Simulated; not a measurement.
# Optical spectrum of Sn2SeO (model structure), level by level, part 2 of 2

Aim: to see which settings the spectrum of Sn2SeO (model structure) depends on, and what each costs. The structure is a model built here, which may or may not match a known phase.

DFT, PBE, plane-wave PAW, default files, scalar-relativistic, independent-particle optical response without local fields.

So far. Step 4 (Functional PBEsol): The static polarisability goes from 4.37 to 4.52 Å, the least direct gap goes from 1.55 to 1.51 eV, the onset goes from 1.59 to 1.56 eV and the strongest peak goes from 3.19 to 3.18 eV, at about the same cost. Step 5 (Coarser mesh, 4×6×1): The static polarisability stays at 4.37 Å, the least direct gap stays at 1.55 eV, the onset stays at 1.59 eV and the strongest peak stays at 3.19 eV, in 32 % of the base run's time.

## (7) Scissors of 0.8 eV (continued)

The absorbance of the free sheet, E ∥ x has structure finer than the step of the table below, so its rows give means over 0.5 eV, whole bins alone (the curve runs from 0 to 20 eV). Peaks (eV: height): base run 2.65: 9.45, 3.20: 16.7, 3.85: 16.1, 4.70: 11.7, 5.10: 9.40, 7.30: 6.54; scissors of 0.8 eV 3.45: 11.9, 4.00: 19.9, 4.65: 18.8, 5.50: 13.4, 5.90: 10.7, 8.10: 7.21.

The runs together, line E ∥ x. Absorbance of the free sheet, E ∥ x against photon energy; means over each step:

```csv
photon energy (eV),base run (%),scissors of 0.8 eV (%)
1.0,0,0
1.5,0.695,0
2.0,3.64,2.8e-4
2.5,7.00,2.96
3.0,11.9,5.80
3.5,13.2,10.2
4.0,14.5,16.9
4.5,9.88,16.6
5.0,8.68,14.0
5.5,6.64,10.9
6.0,6.35,9.29
6.5,4.92,7.02
7.0,5.81,6.53
7.5,5.63,5.88
8.0,4.53,6.47
8.5,4.47,5.63
9.0,5.67,4.74
9.5,5.49,5.35
10.0,5.49,6.15
10.5,5.59,5.89
11.0,4.38,5.98
11.5,4.25,5.55
12.0,3.45,4.48
12.5,2.90,4.30
13.0,2.86,3.33
13.5,2.43,3.05
14.0,2.08,2.88
14.5,2.05,2.40
15.0,1.80,2.16
15.5,1.98,2.05
16.0,2.00,2.00
16.5,1.83,2.06
17.0,1.69,2.01
17.5,1.56,1.91
18.0,1.37,1.70
18.5,1.35,1.55
19.0,1.35,1.41
19.5,1.28,1.40
```

The static polarisability goes from 4.37 to 3.55 Å, the least direct gap goes from 1.55 to 2.35 eV, the onset goes from 1.59 to 2.37 eV and the strongest peak goes from 3.19 to 3.99 eV, at about the same cost.

## (8) Settings drawn wide

A run with unusual but legal settings.

File input.yaml:

```yaml
crystal:
  lattice:
    - [4.916236559, 0.0, 0.0]
    - [0.0, 3.7435483206, 0.0]
    - [0.0, 0.0, 29.3499260054]
  atoms:
    - { symbol: Sn, position: [-0.0246718622, 0.0, 0.2787389874] }
    - { symbol: Sn, position: [0.6411725396, 0.5, 0.3721581607] }
    - { symbol: Se, position: [0.3752385009, 0.5, 0.2901724973] }
    - { symbol: O, position: [0.8394260716, 0.0, 0.3485025214] }
  periodic: [true, true, false]
kpoints:
  mp_grid: { grid: [6, 7, 1] }
scf:
  occupations: { method: fixed }
  algorithm: direct_min
hamiltonian:
  xc: pbe
  pseudopotentials: { kind: paw }
output:
  optics:
    e_range: [0, 20]
    de: 0.05
    sigma: 0.1
    nscf_kmesh: { grid: [10, 12, 1] }
    bands: { spectra_wanted_up_to: 20 }
basis:
  ecutrho_ratio: 8
```

On the command line:

```
> dft run input.yaml --threads 4 --pin off --max-ram 8192MiB --backend cpu --events-out ev --progress --plain --runs-dir out
```

Numbers of over 12 decimals in the logs are rounded to 6 here.

The program printed:

```text
[...]
Crystal: 4 atoms, lattice volume = 540.161 Å³
Basis set: ecut = 420 eV, 10587 PW (Γ)
Bands: 30, of which v1, the nominal top of the filled ones, is band 25 counted from 1 (24 counted from 0)
[...]
k-points: 16 of 42 (time reversal used)
[...]
SCF 1 converged in 10 iterations: F = -18085.194154 eV  dr2 = 2.20e-13
[...]
SCF converged after 10 iterations
[...]
Free energy (F): -18085.194154 eV
[...]
Fermi energy:    -4.924267 eV
[...]
(head of the table of spectra)
# eps_inf(xx yy zz) = 2.871973 2.719178 2.008294
# eps_inf_bands = all
# eps_inf_summed_bands(xx yy zz) = 2.856422 2.704066 1.993051
# eps_inf_completed(xx yy zz) = 2.871973 2.719178 2.008294
# k_sum = mesh_cells
# eps2_relative_error = 0.0009
# eps_inf_relative_error = 0.0041
# f_sum_n_eff(xx yy zz) = 26.554319 26.865503 26.749039 of n_electrons = 50.000000
# f_sum_n_eff_momentum_only(xx yy zz) = 19.175531 19.303680 19.227352
# n_bands = 178
# n_bands_set_by = photon_energy
# valid_up_to_ev = 27.996030
# evaluated_top_ev = 77.550000
# all_electron_strengths = true
# band_completion = completed
# lanczos_steps = 5
# wanted_up_to_ev = 20.000000
# change_inside_cells = 0.0003 (estimated)
```

The job ended after 97 s (4 threads of AMD EPYC 9R45, shared host; peak memory 3.4 GiB).

Numbers from this step:

```
static polarisability along x                         : 4.372 Å
onset (0.5 % absorbance, or the direct gap if higher) : 1.587 eV
strongest absorbance peak                             : 3.189 eV
peak absorbance                                       : 16.72 %
least direct gap on the mesh                          : 1.551 eV
bands summed                                          : 178
spectra valid up to                                   : 28.00 eV
electrons in the f-sum                                : 26.55
```

The absorbance of the free sheet, E ∥ x has structure finer than the step of the table below, so its rows give means over 0.5 eV, whole bins alone (the curve runs from 0 to 20 eV). Peaks (eV: height): base run 2.65: 9.45, 3.20: 16.7, 3.85: 16.1, 4.70: 11.7, 5.10: 9.40, 7.30: 6.54; settings drawn wide 2.65: 9.45, 3.20: 16.7, 3.85: 16.1, 4.70: 11.7, 5.10: 9.41, 7.30: 6.56.

The runs together, line E ∥ x. Table of absorbance of the free sheet, E ∥ x by photon energy; means over each step:

```csv
photon energy (eV),base run (%),settings drawn wide (%)
1.0,0,0
1.5,0.695,0.695
2.0,3.64,3.64
2.5,7.00,7.00
3.0,11.9,11.9
3.5,13.2,13.2
4.0,14.5,14.5
4.5,9.88,9.88
5.0,8.68,8.68
5.5,6.64,6.64
6.0,6.35,6.35
6.5,4.92,4.93
7.0,5.81,5.81
7.5,5.63,5.64
8.0,4.53,4.53
8.5,4.47,4.47
9.0,5.67,5.66
9.5,5.49,5.50
10.0,5.49,5.48
10.5,5.59,5.59
11.0,4.38,4.38
11.5,4.25,4.25
12.0,3.45,3.45
12.5,2.90,2.91
13.0,2.86,2.86
13.5,2.43,2.42
14.0,2.08,2.08
14.5,2.05,2.05
15.0,1.80,1.80
15.5,1.98,1.98
16.0,2.00,2.00
16.5,1.83,1.83
17.0,1.69,1.69
17.5,1.56,1.57
18.0,1.37,1.37
18.5,1.35,1.35
19.0,1.35,1.34
19.5,1.28,1.28
```

The static polarisability stays at 4.37 Å, the least direct gap stays at 1.55 eV, the onset stays at 1.59 eV and the strongest peak stays at 3.19 eV, at about the same cost.

## (9) Runs side by side

Missteps, static runs and runs along another axis are left out of this table.

Times are for 4 threads of AMD EPYC 9R45, shared host. Results by setting:

```csv
no.,run,static polarisability along x (Å),least direct gap on the mesh (eV),"onset (0.5 % absorbance, or the direct gap if higher) (eV)",strongest absorbance peak (eV),time,memory (GiB)
1,spectrum,4.372,1.551,1.587,3.189,90 s,3.3
2,functional PBEsol,4.522,1.509,1.556,3.177,90 s,3.3
3,"coarser mesh, 4×6×1",4.370,1.551,1.587,3.189,29 s,2.5
4,scissors of 0.8 eV,3.550,2.351,2.369,3.987,81 s,3.1
5,settings drawn wide,4.372,1.551,1.587,3.189,97 s,3.4
```

## (10) Results

```yaml
static_polarisability_along_x: 4.37 Å
onset_0p5_absorbance_or_the_direct_gap_if_higher: 1.59 eV
strongest_absorbance_peak: 3.19 eV
peak_absorbance: 16.7 %
```

The static polarisability, missteps apart, moves most in “scissors of 0.8 eV” (-19 %) and “functional PBEsol” (+3 %). It changes by under 1 % in “coarser mesh, 4×6×1” and “settings drawn wide”. In the base run the highest peak of the absorbance is 16.7 % of normally incident light, at 3.19 eV (E ∥ x, up to 20 eV). Across the runs of step 9 the static polarisability along x runs from 3.55 Å (scissors of 0.8 eV) to 4.52 Å (functional PBEsol), while the wall time spans a factor of 3.4. Excitons and phonon-assisted transitions are missing, and so are local fields; PBE gaps are as a rule too small, which pulls the onset down and the polarisability up. In the base run ε includes the program's bounded estimate of what the bands above those summed add. Spin-orbit coupling is left out although heavy atoms are present. In the base run the cell is 29.3 Å high, and the in-plane polarisability is (ε − 1) times that height over 4π; a run in another cell uses its own height.

[Logs are printed without paths, hosts, clocks, repeated set-up lines and the standing remarks that a program may print on its own settings, such as how far it seeks lower states.]

[Hosts, paths, dates, database ids (printed as entryN), source tags and the programs' standing remarks are cut or masked in the printed files.]
